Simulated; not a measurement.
# BeSe (F-43m): phonons against volume, part 3 of 4

Wanted: mode Grüneisen parameters of BeSe and a free-energy fit over volumes.

What experiment has found for this phase:
- bulk modulus 92 GPa near room temperature (given in “High-Throughput Prediction of Finite-Temperature Properties using the Quasi-Harmonic Approximation”, 2016, arXiv:1603.06924)

DFT LDA, scalar-relativistic, plane waves, PAW.

So far, highest frequency (cm⁻¹): step 5 (lattice dynamics at this volume, V/V0 1) 622.

The database entry behind the starting cell differs from later determinations by our own check (about 1.3 % short), so it need not match the best structure at ambient conditions.

### 7. Phonons, V/V0 1.015

Phonons at this volume give one point of F(V, T); meshes stay fixed along the series.

input.yaml reads:

```yaml
crystal:
  lattice:
    - [0.0, 2.5533729209, 2.5533729209]
    - [2.5533729209, 0.0, 2.5533729209]
    - [2.5533729209, 2.5533729209, 0.0]
  atoms:
    - { symbol: Be, position: [0.0, 0.0, 0.0] }
    - { symbol: Se, position: [0.25, 0.25, 0.25] }
kpoints:
  mp_grid: { grid: [12, 12, 12] }
hamiltonian:
  xc: lda
scf:
  occupations: { method: fixed }
output:
  eigenvalues: true
phonons:
  method: dfpt
  dielectric: true
  rigid_motions: translations
  qmesh: [4, 4, 4]
  temperatures: { t_max: 1000, t_step: 50 }
  qpath:
    path:
      - [[0.0, 0.0, 0.0], [-0.5, -0.5, 0.0], [-0.375, -0.375, 0.25]]
      - [[-0.375, 0.0, 0.375], [0.0, 0.0, 0.0], [0.0, 0.0, 0.5], [-0.5, -0.25, 0.25], [-0.5, -0.5, 0.0]]
    npoints: 10
```

Run with:

```bash
dft run input.yaml --threads 4 --pin off --max-ram 8192MiB --backend cpu --events-out ev --progress --plain --runs-dir out
```

Numbers of over 12 decimals in the logs are rounded to 6 here.

The log of the run:

```text
[...]
Crystal: 2 atoms, lattice volume = 33.295 Å³
Basis set: ecut = 420 eV, 645 PW (Γ), exchange–correlation on 50×50×50 points (8 copies of the dense FFT grid, shifted against one another)
Bands: 13, of which v1, the nominal top of the filled ones, is band 9 counted from 1 (8 counted from 0)
Symmetry: 24 space group operations
[...]
optical modes at Γ + LO–TO along q̂ = [0.0000, 1.0000, 0.0000]:
      ω (cm⁻¹)  modes    IR ((D/Å)²/amu)
        511.32      2            12.9289
        573.91      1             6.4645
  optical modes at Γ + LO–TO along q̂ = [0.0000, 0.0000, 1.0000]:
      ω (cm⁻¹)  modes    IR ((D/Å)²/amu)
        511.32      2            12.9289
        573.91      1             6.4645
--- Phonons (arbitrary-q DFPT): 8 irreducible q on the 4×4×4 mesh ---
[...]
interpolated dispersion: 63 rows × 6 modes
[...]
[key lines of the parts left out:]
SCF converged after 7 iterations
Free energy (F): -5473.134614 eV
Fermi energy:    7.017276 eV
```

Run time: 2.8 min. Hardware: 4 threads of Arm Neoverse V2, shared host; peak memory 1.9 GiB; 11 min of CPU time.

LO-TO term included. Phonon branches along the path, in cm⁻¹:

```
    point  branch 1  branch 2  branch 3  branch 4  branch 5  branch 6
        Γ         0         0         0       511       511       574
  halfway       107       107       159       483       483       590
        X       140       140       220       467       467       613
  halfway       138       153       216       468       469       598
        U       134       177       204       474       475       567
jump to K       134       177       204       474       475       567
  halfway        91       126       164       498       503       555
        Γ         0         0         0       511       511       574
  halfway        78        78       157       501       501       571
        L       100       100       219       499       499       570
  halfway       126       152       208       480       501       544
        W       163       174       195       468       503       535
  halfway       151       153       211       467       476       583
        X       140       140       220       467       467       613
```

The phonon branches as a text plot (rows in cm⁻¹):

```
    600 |      *********                                      ***
    575 |******         ***      *******************         *
    549 |                  ******                   *****  **
    524 |*                            **                 **
    498 | *****             **********  *********************
    472 |      **************                         ***********
    447 |
    421 |
    396 |
    370 |
    345 |
    319 |
    294 |
    268 |
    243 |
    217 |         ********                     ********      ****
    192 |       **        ******              *        ******
    166 |      *        *** *** *           **         *******
    140 |    **  ***********   * *         *         ****     ***
    115 |   *  **           ********      *       *****
     89 |    **                 * ***       *******
     64 |  **                    ****    ***
     38 | **                        **  **
     13 |**                          ****
         Γ           X  U|K            Γ         L        W     X
```

No mode is imaginary beyond numerical noise at the solved wavevectors. The highest zone-centre mode (no LO–TO term) moved by -2.0 % for a volume change of +1.5 %.

### 8. Single point at a scaled cell, V/V0 0.985

Symmetry fixes every atom, so a single point at the scaled cell gives the energy and pressure of this member.

input.yaml, the sections that differ from step 7:

```yaml
crystal:
  lattice:
    - [0.0, 2.5279645397, 2.5279645397]
    - [2.5279645397, 0.0, 2.5279645397]
    - [2.5279645397, 2.5279645397, 0.0]
  atoms:
    - { symbol: Be, position: [0.0, 0.0, 0.0] }
    - { symbol: Se, position: [0.25, 0.25, 0.25] }
output:
  forces: true
  stress: true
  eigenvalues: true
# kpoints, hamiltonian, scf: as in step 7
# phonons: removed
```

The log of the run:

```text
[...]
Crystal: 2 atoms, lattice volume = 32.310 Å³
Basis set: ecut = 420 eV, 609 PW (Γ)
Bands: 13, of which v1, the nominal top of the filled ones, is band 9 counted from 1 (8 counted from 0)
Symmetry: 24 space group operations
[...]
k-points: 72 of 1728 (time reversal used)
[...]
--- Band table (eV; the first three rows and the last of 72) ---
  k-point 0: bands = [... 5 lower, -6.7599, 7.4228, 7.4228, 7.4228, 11.9720, 12.3710, 12.3710, 12.3710]
  k-point 1: bands = [... 5 lower, -6.6861, 6.7096, 7.3126, 7.3126, 12.0380, 12.5513, 12.5513, 13.0382]
  k-point 2: bands = [... 5 lower, -6.4724, 5.2889, 7.0475, 7.0475, 12.0172, 12.9620, 12.9620, 14.5102]
  k-point 71: bands = [... 5 lower, -4.7554, 2.8457, 3.3063, 3.8468, 13.5093, 14.6042, 14.6961, 15.7500]
[key lines of the parts left out:]
SCF converged after 6 iterations
Free energy (F): -5473.134512 eV
Fermi energy:    7.422754 eV
P = ⅓ Tr σ = 1.3070 GPa (13.070 kbar)
```

Elapsed: 0.78 s, on 4 threads; peak memory 0.31 GiB; 2.4 s of CPU time.

The run ends at a pressure of 1.31 GPa.

### 9. Phonons, V/V0 0.985

The same q-mesh and k-mesh are kept at every volume, so that much of their error can cancel in the differences.

input.yaml, the sections that differ from step 8:

```yaml
output:
  eigenvalues: true
phonons:
  method: dfpt
  dielectric: true
  rigid_motions: translations
  qmesh: [4, 4, 4]
  temperatures: { t_max: 1000, t_step: 50 }
  qpath:
    path:
      - [[0.0, 0.0, 0.0], [-0.5, -0.5, 0.0], [-0.375, -0.375, 0.25]]
      - [[-0.375, 0.0, 0.375], [0.0, 0.0, 0.0], [0.0, 0.0, 0.5], [-0.5, -0.25, 0.25], [-0.5, -0.5, 0.0]]
    npoints: 10
# crystal, kpoints, hamiltonian, scf: as in step 8
```

The log of the run:

```text
[...]
Crystal: 2 atoms, lattice volume = 32.310 Å³
Basis set: ecut = 420 eV, 609 PW (Γ), exchange–correlation on 48×48×48 points (8 copies of the dense FFT grid, shifted against one another)
Bands: 13, of which v1, the nominal top of the filled ones, is band 9 counted from 1 (8 counted from 0)
Symmetry: 24 space group operations
[...]
optical modes at Γ + LO–TO along q̂ = [0.0000, 1.0000, 0.0000]:
      ω (cm⁻¹)  modes    IR ((D/Å)²/amu)
        532.91      2            12.1898
        591.24      1             6.0949
  optical modes at Γ + LO–TO along q̂ = [0.0000, 0.0000, 1.0000]:
      ω (cm⁻¹)  modes    IR ((D/Å)²/amu)
        532.91      2            12.1898
        591.24      1             6.0949
--- Phonons (arbitrary-q DFPT): 8 irreducible q on the 4×4×4 mesh ---
[...]
interpolated dispersion: 63 rows × 6 modes
[...]
[key lines of the parts left out:]
SCF converged after 7 iterations
Free energy (F): -5473.134514 eV
Fermi energy:    7.422766 eV
```

The job ended after 2.2 min (4 threads; peak memory 1.9 GiB; 8.4 min of CPU time).

No mode is imaginary beyond numerical noise at the solved wavevectors. The highest zone-centre mode (no LO–TO term) moved by +2.1 % for a volume change of -1.5 %.

### 10. Single point at a scaled cell, V/V0 1.03

Symmetry fixes every atom, so a single point at the scaled cell gives the energy and pressure of this member.

The cell differs from the one that the last finished run ended in (a 3.575 → 3.629 Å, b 3.575 → 3.629 Å, c 3.575 → 3.629 Å).

input.yaml, the sections that differ from step 9:

```yaml
crystal:
  lattice:
    - [0.0, 2.5658896549, 2.5658896549]
    - [2.5658896549, 0.0, 2.5658896549]
    - [2.5658896549, 2.5658896549, 0.0]
  atoms:
    - { symbol: Be, position: [0.0, 0.0, 0.0] }
    - { symbol: Se, position: [0.25, 0.25, 0.25] }
output:
  forces: true
  stress: true
  eigenvalues: true
# kpoints, hamiltonian, scf: as in step 9
# phonons: removed
```

The log of the run:

```text
[...]
Crystal: 2 atoms, lattice volume = 33.787 Å³
Basis set: ecut = 420 eV, 645 PW (Γ)
Bands: 13, of which v1, the nominal top of the filled ones, is band 9 counted from 1 (8 counted from 0)
Symmetry: 24 space group operations
[...]
k-points: 72 of 1728 (time reversal used)
[...]
--- Band table (eV; the first three rows and the last of 72) ---
  k-point 0: bands = [... 5 lower, -7.0614, 6.8236, 6.8236, 6.8236, 11.0382, 11.7802, 11.7802, 11.7802]
  k-point 1: bands = [... 5 lower, -6.9923, 6.1377, 6.7216, 6.7216, 11.2379, 11.9495, 11.9495, 12.2823]
  k-point 2: bands = [... 5 lower, -6.7926, 4.7778, 6.4744, 6.4744, 11.2732, 12.3383, 12.3383, 13.6367]
  k-point 71: bands = [... 5 lower, -5.2205, 2.4294, 2.9492, 3.4674, 12.8600, 13.8470, 14.0920, 14.8914]
[key lines of the parts left out:]
SCF converged after 6 iterations
Free energy (F): -5473.129130 eV
Fermi energy:    6.823565 eV
P = ⅓ Tr σ = -2.3420 GPa (-23.420 kbar)
```

The job ended after 0.82 s (4 threads; peak memory 0.32 GiB; 2.6 s of CPU time).

The run ends at a pressure of -2.34 GPa.

### 11. Phonons, V/V0 1.03

The same q-mesh and k-mesh are kept at every volume, so that much of their error can cancel in the differences.

input.yaml, the sections that differ from step 10:

```yaml
output:
  eigenvalues: true
phonons:
  method: dfpt
  dielectric: true
  rigid_motions: translations
  qmesh: [4, 4, 4]
  temperatures: { t_max: 1000, t_step: 50 }
  qpath:
    path:
      - [[0.0, 0.0, 0.0], [-0.5, -0.5, 0.0], [-0.375, -0.375, 0.25]]
      - [[-0.375, 0.0, 0.375], [0.0, 0.0, 0.0], [0.0, 0.0, 0.5], [-0.5, -0.25, 0.25], [-0.5, -0.5, 0.0]]
    npoints: 10
# crystal, kpoints, hamiltonian, scf: as in step 10
```

The log of the run:

```text
[...]
Crystal: 2 atoms, lattice volume = 33.787 Å³
Basis set: ecut = 420 eV, 645 PW (Γ), exchange–correlation on 50×50×50 points (8 copies of the dense FFT grid, shifted against one another)
Bands: 13, of which v1, the nominal top of the filled ones, is band 9 counted from 1 (8 counted from 0)
Symmetry: 24 space group operations
[...]
optical modes at Γ + LO–TO along q̂ = [0.0000, 1.0000, 0.0000]:
      ω (cm⁻¹)  modes    IR ((D/Å)²/amu)
        500.93      2            13.2923
        565.64      1             6.6461
  optical modes at Γ + LO–TO along q̂ = [0.0000, 0.0000, 1.0000]:
      ω (cm⁻¹)  modes    IR ((D/Å)²/amu)
        500.93      2            13.2923
        565.64      1             6.6461
--- Phonons (arbitrary-q DFPT): 8 irreducible q on the 4×4×4 mesh ---
[...]
interpolated dispersion: 63 rows × 6 modes
[...]
[key lines of the parts left out:]
SCF converged after 7 iterations
Free energy (F): -5473.129132 eV
Fermi energy:    6.823577 eV
```

It took 2.7 min on 4 threads; peak memory 2 GiB.

No mode is imaginary beyond numerical noise at the solved wavevectors. The highest zone-centre mode (no LO–TO term) moved by -4.0 % for a volume change of +3.0 %.

### 12. Single point at a scaled cell, V/V0 0.97

Symmetry fixes every atom, so a single point at the scaled cell gives the energy and pressure of this member.

The cell differs from the one that the last finished run ended in (a 3.629 → 3.557 Å, b 3.629 → 3.557 Å, c 3.629 → 3.557 Å).

input.yaml, the sections that differ from step 11:

```yaml
crystal:
  lattice:
    - [0.0, 2.515066537, 2.515066537]
    - [2.515066537, 0.0, 2.515066537]
    - [2.515066537, 2.515066537, 0.0]
  atoms:
    - { symbol: Be, position: [0.0, 0.0, 0.0] }
    - { symbol: Se, position: [0.25, 0.25, 0.25] }
output:
  forces: true
  stress: true
  eigenvalues: true
# kpoints, hamiltonian, scf: as in step 11
# phonons: removed
```

The log of the run:

```text
[...]
Crystal: 2 atoms, lattice volume = 31.818 Å³
Basis set: ecut = 420 eV, 609 PW (Γ)
Bands: 13, of which v1, the nominal top of the filled ones, is band 9 counted from 1 (8 counted from 0)
Symmetry: 24 space group operations
[...]
k-points: 72 of 1728 (time reversal used)
[...]
--- Band table (eV; the first three rows and the last of 72) ---
  k-point 0: bands = [... 5 lower, -6.6541, 7.6350, 7.6350, 7.6350, 12.3022, 12.5788, 12.5788, 12.5788]
  k-point 1: bands = [... 5 lower, -6.5786, 6.9120, 7.5219, 7.5219, 12.3081, 12.7631, 12.7631, 13.3177]
  k-point 2: bands = [... 5 lower, -6.3600, 5.4698, 7.2503, 7.2503, 12.2762, 13.1815, 13.1815, 14.8222]
  k-point 71: bands = [... 5 lower, -4.5912, 2.9934, 3.4324, 3.9807, 13.7383, 14.8706, 14.9088, 16.0509]
[key lines of the parts left out:]
SCF converged after 6 iterations
Free energy (F): -5473.128365 eV
Fermi energy:    7.635041 eV
P = ⅓ Tr σ = 2.7129 GPa (27.129 kbar)
```

The job ended after 0.76 s (4 threads; peak memory 0.31 GiB).

The run ends at a pressure of 2.71 GPa.

### 13. Phonons, V/V0 0.97

The same q-mesh and k-mesh are kept at every volume, so that much of their error can cancel in the differences.

input.yaml, the sections that differ from step 12:

```yaml
output:
  eigenvalues: true
phonons:
  method: dfpt
  dielectric: true
  rigid_motions: translations
  qmesh: [4, 4, 4]
  temperatures: { t_max: 1000, t_step: 50 }
  qpath:
    path:
      - [[0.0, 0.0, 0.0], [-0.5, -0.5, 0.0], [-0.375, -0.375, 0.25]]
      - [[-0.375, 0.0, 0.375], [0.0, 0.0, 0.0], [0.0, 0.0, 0.5], [-0.5, -0.25, 0.25], [-0.5, -0.5, 0.0]]
    npoints: 10
# crystal, kpoints, hamiltonian, scf: as in step 12
```

The log of the run:

```text
[...]
Crystal: 2 atoms, lattice volume = 31.818 Å³
Basis set: ecut = 420 eV, 609 PW (Γ), exchange–correlation on 48×48×48 points (8 copies of the dense FFT grid, shifted against one another)
Bands: 13, of which v1, the nominal top of the filled ones, is band 9 counted from 1 (8 counted from 0)
Symmetry: 24 space group operations
[...]
optical modes at Γ + LO–TO along q̂ = [0.0000, 1.0000, 0.0000]:
      ω (cm⁻¹)  modes    IR ((D/Å)²/amu)
        544.13      2            11.8141
        600.32      1             5.9070
  optical modes at Γ + LO–TO along q̂ = [0.0000, 0.0000, 1.0000]:
      ω (cm⁻¹)  modes    IR ((D/Å)²/amu)
        544.13      2            11.8141
        600.32      1             5.9070
--- Phonons (arbitrary-q DFPT): 8 irreducible q on the 4×4×4 mesh ---
[...]
interpolated dispersion: 63 rows × 6 modes
[...]
[key lines of the parts left out:]
SCF converged after 7 iterations
Free energy (F): -5473.128367 eV
Fermi energy:    7.635054 eV
```

Elapsed: 2.2 min, on 4 threads; peak memory 1.9 GiB; 8.5 min of CPU time.

No mode is imaginary beyond numerical noise at the solved wavevectors. The highest zone-centre mode (no LO–TO term) moved by +4.2 % for a volume change of -3.0 %.

### 14. Single point at a scaled cell, V/V0 1.05

Symmetry fixes every atom, so a single point at the scaled cell gives the energy and pressure of this member.

The cell differs from the one that the last finished run ended in (a 3.557 → 3.652 Å, b 3.557 → 3.652 Å, c 3.557 → 3.652 Å).

input.yaml, the sections that differ from step 13:

```yaml
crystal:
  lattice:
    - [0.0, 2.5823910065, 2.5823910065]
    - [2.5823910065, 0.0, 2.5823910065]
    - [2.5823910065, 2.5823910065, 0.0]
  atoms:
    - { symbol: Be, position: [0.0, 0.0, 0.0] }
    - { symbol: Se, position: [0.25, 0.25, 0.25] }
output:
  forces: true
  stress: true
  eigenvalues: true
# kpoints, hamiltonian, scf: as in step 13
# phonons: removed
```

The log of the run:

```text
[...]
Crystal: 2 atoms, lattice volume = 34.443 Å³
Basis set: ecut = 420 eV, 645 PW (Γ)
Bands: 13, of which v1, the nominal top of the filled ones, is band 9 counted from 1 (8 counted from 0)
Symmetry: 24 space group operations
[...]
k-points: 72 of 1728 (time reversal used)
[...]
--- Band table (eV; the first three rows and the last of 72) ---
  k-point 0: bands = [... 5 lower, -7.1883, 6.5741, 6.5741, 6.5741, 10.6488, 11.5322, 11.5322, 11.5322]
  k-point 1: bands = [... 5 lower, -7.1211, 5.8992, 6.4755, 6.4755, 10.8895, 11.6969, 11.6969, 11.9805]
  k-point 2: bands = [... 5 lower, -6.9274, 4.5647, 6.2356, 6.2356, 10.9574, 12.0768, 12.0768, 13.2765]
  k-point 71: bands = [... 5 lower, -5.4149, 2.2564, 2.8000, 3.3087, 12.5883, 13.5293, 13.8385, 14.5295]
[key lines of the parts left out:]
SCF converged after 6 iterations
Free energy (F): -5473.116666 eV
Fermi energy:    6.574079 eV
P = ⅓ Tr σ = -3.7242 GPa (-37.242 kbar)
```

Run time: 0.85 s. Hardware: 4 threads; peak memory 0.32 GiB.

The run ends at a pressure of -3.72 GPa.

(Part 3 of 4 ends here.)

[Logs are printed without paths, hosts, clocks, repeated set-up lines and the standing remarks that a program may print on its own settings, such as how far it seeks lower states.]

[Hosts, paths, dates, database ids (printed as entryN), source tags and the programs' standing remarks are cut or masked in the printed files.]

[A step with changed settings may run another functional than the one named; its input shows which.]

[Of the runs on displaced cells, only some may be shown.]
